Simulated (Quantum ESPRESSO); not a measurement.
## GdB6: parallel and opposed starts

Does GdB6 prefer parallel or opposed moments, or none?

Calculated with Quantum ESPRESSO 7.5; PBE with U = 6 eV on Gd f (atomic projectors); plane waves with SSSP 1.3 efficiency PBE potentials, no spin-orbit coupling.

## (1) The structure

The structure is cubic, space group Pm-3m (No. 221). The conventional cell has a = 4.112 Å, b = 4.112 Å, c = 4.112 Å, α = 90.00°, β = 90.00°, γ = 90.00°. Gd has 24 B at 3.03 Å nearest. B has 6 B at 1.70 to 2.41 Å and 4 Gd at 3.03 Å nearest. Farther neighbours are not listed.

The cell comes from the Crystallography Open Database.

## (2) Run 1 (ferro +)

The signs are those of the starting moments on the seeded atoms, the atoms that are given a moment.

File pw.in:

```
&CONTROL
  calculation = 'scf'
  prefix = 'pwscf'
  outdir = './tmp'
  pseudo_dir = './pseudo'
  disk_io = 'nowf'
/
&SYSTEM
  ibrav = 0
  celldm(1) = 8
  nat = 7
  ntyp = 2
  ecutwfc = 50
  ecutrho = 400
  nbnd = 31
  occupations = 'smearing'
  smearing = 'fd'
  degauss = 0.00367493
  nspin = 2
  starting_magnetization(1) = 0.3889
  starting_magnetization(2) = 0
/
&ELECTRONS
  conv_thr = 1.4d-08
  electron_maxstep = 150
  mixing_beta = 0.3
/
ATOMIC_SPECIES
Gd    157.2500 Gd.paw.z_18.atompaw.wentzcovitch.v1.2.upf
B      10.8100 b_pbe_v1.4.uspp.F.UPF
CELL_PARAMETERS alat
   0.9713192280576    0.0000000000000    0.0000000000000
   0.0000000000000    0.9713192280576    0.0000000000000
   0.0000000000000    0.0000000000000    0.9713192280576
ATOMIC_POSITIONS crystal
Gd      0.0000000000    0.0000000000    0.0000000000
B       0.2070000000    0.5000000000    0.5000000000
B       0.5000000000    0.2070000000    0.5000000000
B       0.7930000000    0.5000000000    0.5000000000
B       0.5000000000    0.7930000000    0.5000000000
B       0.5000000000    0.5000000000    0.2070000000
B       0.5000000000    0.5000000000    0.7930000000
K_POINTS automatic
8 8 8 0 0 0
HUBBARD {atomic}
U Gd-4f 6.0000
```

Started as:

```console
OMP_NUM_THREADS=1 mpirun -n 4 pw.x -nk 4 -in pw.in > pw.out
```

The program printed:

```text
Program PWSCF v.7.5 starts

     file Gd.paw.z_18.atompaw.wentzcovitch.v1.2.upf: wavefunction(s)  6S 0P 5D 0D 4F 0F renormalized
     Message from routine setup:
     using ibrav=0 with symmetry is DISCOURAGED, use correct ibrav instead

     K-points division:     npool     =       4
     Subspace diagonalization in iterative solution of the eigenvalue problem:

     G-vector sticks info
     --------------------
     sticks:   dense  smooth     PW     G-vecs:    dense   smooth      PW
     Sum        1917     965    293                63317    22335    3743

     Using Slab Decomposition

     bravais-lattice index     =            0
     lattice parameter (alat)  =       8.0000  a.u.
     unit-cell volume          =     469.1977 (a.u.)^3
     number of atoms/cell      =            7
     number of atomic types    =            2
     number of electrons       =        36.00
     number of Kohn-Sham states=           31
     kinetic-energy cutoff     =      50.0000  Ry
     charge density cutoff     =     400.0000  Ry
     scf convergence threshold =      1.4E-08
     mixing beta               =       0.3000
     number of iterations used =            8  plain     mixing
     Exchange-correlation=  SLA  PW   PBX  PBC
                           (   1   4   3   4   0   0   0)
     Hubbard projectors: atomic
     Hubbard parameters of DFT+U (Dudarev formulation) in eV:
     U(Gd-4f) =  6.0000

     Internal variables: lda_plus_u =T, lda_plus_u_kind = 0

     Internal variables: orbital_resolved =F, hub_pot_fix =F, apply_U = F

     celldm(1)=   8.000000  celldm(2)=   0.000000  celldm(3)=   0.000000
     celldm(4)=   0.000000  celldm(5)=   0.000000  celldm(6)=   0.000000

     crystal axes: (cart. coord. in units of alat)
               a(1) = (   0.971319   0.000000   0.000000 )
               a(2) = (   0.000000   0.971319   0.000000 )
               a(3) = (   0.000000   0.000000   0.971319 )

     reciprocal axes: (cart. coord. in units 2 pi/alat)
               b(1) = (  1.029528  0.000000  0.000000 )
               b(2) = (  0.000000  1.029528  0.000000 )
               b(3) = (  0.000000  0.000000  1.029528 )

     PseudoPot. # 1 for Gd read from file:
     Gd.paw.z_18.atompaw.wentzcovitch.v1.2.upf
     Pseudo is Projector augmented-wave + core cor, Zval = 18.0
     Generated using ATOMPAW code
     Shape of augmentation charge: BESSEL
     Using radial grid of 1110 points,  8 beta functions with:
                l(1) =   0
                l(2) =   0
                l(3) =   1
                l(4) =   1
                l(5) =   2
                l(6) =   2
                l(7) =   3
                l(8) =   3
     Q(r) pseudized with 0 coefficients

     PseudoPot. # 2 for B  read from file:
     b_pbe_v1.4.uspp.F.UPF
     Pseudo is Ultrasoft + core correction, Zval =  3.0
     Generated by new atomic code, or converted to UPF format
     Using radial grid of  781 points,  4 beta functions with:
                l(1) =   0
                l(2) =   0
                l(3) =   1
                l(4) =   1
     Q(r) pseudized with  8 coefficients,  rinner =    1.100   1.100   1.100

     atomic species   valence    mass     pseudopotential
     Gd               18.00   157.25000     Gd( 1.00)
     B                 3.00    10.81000     B ( 1.00)

     Starting magnetic structure
     atomic species   magnetization
     Gd              0.389
     B               0.000

     48 Sym. Ops., with inversion, found

   Cartesian axes

     site n.     atom                  positions (alat units)
         1        Gd     tau(   1) = (   0.0000000   0.0000000   0.0000000  )
         2        B      tau(   2) = (   0.2010631   0.4856596   0.4856596  )
         3        B      tau(   3) = (   0.4856596   0.2010631   0.4856596  )
         4        B      tau(   4) = (   0.7702561   0.4856596   0.4856596  )
         5        B      tau(   5) = (   0.4856596   0.7702561   0.4856596  )
         6        B      tau(   6) = (   0.4856596   0.4856596   0.2010631  )
         7        B      tau(   7) = (   0.4856596   0.4856596   0.7702561  )

     number of k points=    35  Fermi-Dirac smearing, width (Ry)=  0.0037
                       cart. coord. in units 2pi/alat
        k(    1) = (   0.0000000   0.0000000   0.0000000), wk =   0.0019531
        k(    2) = (   0.0000000   0.0000000   0.1286910), wk =   0.0117188
        k(    3) = (   0.0000000   0.0000000   0.2573819), wk =   0.0117188
        k(    4) = (   0.0000000   0.0000000   0.3860729), wk =   0.0117188
        k(    5) = (   0.0000000   0.0000000  -0.5147638), wk =   0.0058594
        [... 30 further k-points ...]

     Dense  grid:    63317 G-vectors     FFT dimensions: (  50,  50,  50)

     Smooth grid:    22335 G-vectors     FFT dimensions: (  36,  36,  36)

     Generating pointlists ...
     new r_m :   0.2952 (alat units)  2.3616 (a.u.) for type    1
     new r_m :   0.1659 (alat units)  1.3270 (a.u.) for type    2

     Initial potential from superposition of free atoms

     starting charge      35.9931, renormalised to      36.0000

     STARTING HUBBARD OCCUPATIONS:

     =================== HUBBARD OCCUPATIONS ===================
     ------------------------ ATOM    1 ------------------------
     Tr[ns(  1)] (up, down, total) =   7.00000  0.00000  7.00000
     Atomic magnetic moment for atom   1 =   7.00000
     [... lines left out ...]
     Number of occupied Hubbard levels =    7.0000

     Atomic wfc used for Hubbard projectors are NOT orthogonalized

     Starting wfcs are   56 randomized atomic wfcs
     Checking if some PAW data can be deallocated...

     Self-consistent Calculation

     iteration #  1     ecut=    50.00 Ry     beta= 0.30
     Davidson diagonalization with overlap
     ethr =  1.00E-02,  avg # of iterations =  3.2

     =================== HUBBARD OCCUPATIONS ===================
     ------------------------ ATOM    1 ------------------------
     Tr[ns(  1)] (up, down, total) =   7.00462  0.01893  7.02355
     Atomic magnetic moment for atom   1 =   6.98569
     [... lines left out ...]
     Number of occupied Hubbard levels =    7.0236

     total energy              =    -722.32415981 Ry
     estimated scf accuracy    <       1.54163545 Ry

     total magnetization       =     7.19 Bohr mag/cell
     absolute magnetization    =     7.27 Bohr mag/cell

     iteration #  2     ecut=    50.00 Ry     beta= 0.30
     Davidson diagonalization with overlap
     ethr =  4.28E-03,  avg # of iterations =  1.3

     total energy              =    -722.47063256 Ry
     estimated scf accuracy    <       0.26308794 Ry

     total magnetization       =     7.18 Bohr mag/cell
     absolute magnetization    =     7.36 Bohr mag/cell

     iteration #  3     ecut=    50.00 Ry     beta= 0.30
     Davidson diagonalization with overlap
     ethr =  7.31E-04,  avg # of iterations =  2.9

     total energy              =    -722.53597908 Ry
     estimated scf accuracy    <       0.05165332 Ry

     total magnetization       =     7.15 Bohr mag/cell
     absolute magnetization    =     7.33 Bohr mag/cell

     [... further iterations left out ...]

     iteration #  9     ecut=    50.00 Ry     beta= 0.30
     Davidson diagonalization with overlap
     ethr =  6.95E-09,  avg # of iterations =  4.0

     total energy              =    -722.55066642 Ry
     estimated scf accuracy    <       0.00000269 Ry

     total magnetization       =     7.06 Bohr mag/cell
     absolute magnetization    =     7.18 Bohr mag/cell

     iteration # 10     ecut=    50.00 Ry     beta= 0.30
     Davidson diagonalization with overlap
     ethr =  6.95E-09,  avg # of iterations =  2.2

     total energy              =    -722.55066667 Ry
     estimated scf accuracy    <       0.00000078 Ry

     total magnetization       =     7.06 Bohr mag/cell
     absolute magnetization    =     7.18 Bohr mag/cell

     iteration # 11     ecut=    50.00 Ry     beta= 0.30
     Davidson diagonalization with overlap
     ethr =  2.17E-09,  avg # of iterations =  2.0

     total energy              =    -722.55066685 Ry
     estimated scf accuracy    <       0.00000002 Ry

     total magnetization       =     7.06 Bohr mag/cell
     absolute magnetization    =     7.18 Bohr mag/cell

     iteration # 12     ecut=    50.00 Ry     beta= 0.30
     Davidson diagonalization with overlap
     ethr =  6.73E-11,  avg # of iterations =  3.7

     Magnetic moment per site  (integrated on atomic sphere of radius R)
     atom   1 (R=0.295)  charge= 15.4624  magn=  7.0379
     atom   2 (R=0.166)  charge=  1.3651  magn= -0.0052
     atom   3 (R=0.166)  charge=  1.3651  magn= -0.0052
     atom   4 (R=0.166)  charge=  1.3651  magn= -0.0052
     atom   5 (R=0.166)  charge=  1.3651  magn= -0.0052
     atom   6 (R=0.166)  charge=  1.3651  magn= -0.0052
     atom   7 (R=0.166)  charge=  1.3651  magn= -0.0052

     End of self-consistent calculation

     =================== HUBBARD OCCUPATIONS ===================
     ------------------------ ATOM    1 ------------------------
     Tr[ns(  1)] (up, down, total) =   7.01084  0.05127  7.06211
     Atomic magnetic moment for atom   1 =   6.95956
     [... lines left out ...]
     Number of occupied Hubbard levels =    7.0621

     [... lines left out ...]
     the Fermi energy is    12.8145 ev

!    total energy              =    -722.55066686 Ry
     estimated scf accuracy    <          3.5E-09 Ry
     smearing contrib. (-TS)   =      -0.00037822 Ry
     internal energy E=F+TS    =    -722.55028864 Ry

     The total energy is F=E-TS. E is the sum of the following terms:
     one-electron contribution =     -85.53119020 Ry
     hartree contribution      =      66.03970595 Ry
     xc contribution           =     -41.84328078 Ry
     ewald contribution        =    -195.72250341 Ry
     Hubbard energy            =       0.00882469 Ry
     one-center paw contrib.   =    -465.50184490 Ry

     total magnetization       =     7.06 Bohr mag/cell
     absolute magnetization    =     7.18 Bohr mag/cell

     convergence has been achieved in  12 iterations

=------------------------------------------------------------------------------=
   JOB DONE.
=------------------------------------------------------------------------------=
```

It took 92 s on 4 MPI ranks of Arm Neoverse N1, shared host; peak memory 1 GiB; 6.1 min of CPU time.

Spin moment in the atom's sphere by atom:

```
atom  spin moment in the atom's sphere (μB)
 Gd1                                   7.04
  B2                                  -0.01
  B3                                  -0.01
  B4                                  -0.01
  B5                                  -0.01
  B6                                  -0.01
  B7                                  -0.01
```

Read from the output:

```
smearing term TS       : 0.005146 eV
magnetization          : 7.062 μB
absolute magnetization : 7.176 μB
final state            : ferromagnetic
```

(Continued in part 2 of 3.)

[Logs and program files are shortened in this print: banners, set-up blocks, solver, clock and traceback lines can be left out without a mark of their own.]

[Logs are printed without paths, hosts, clocks, repeated set-up lines and the standing remarks that a program may print on its own settings, such as how far it seeks lower states.]

[Hosts, paths, dates, database ids (printed as entryN), source tags and the programs' standing remarks are cut or masked in the printed files.]

[Where a cell is said to come from a database of computed structures, the database is the Materials Project.]
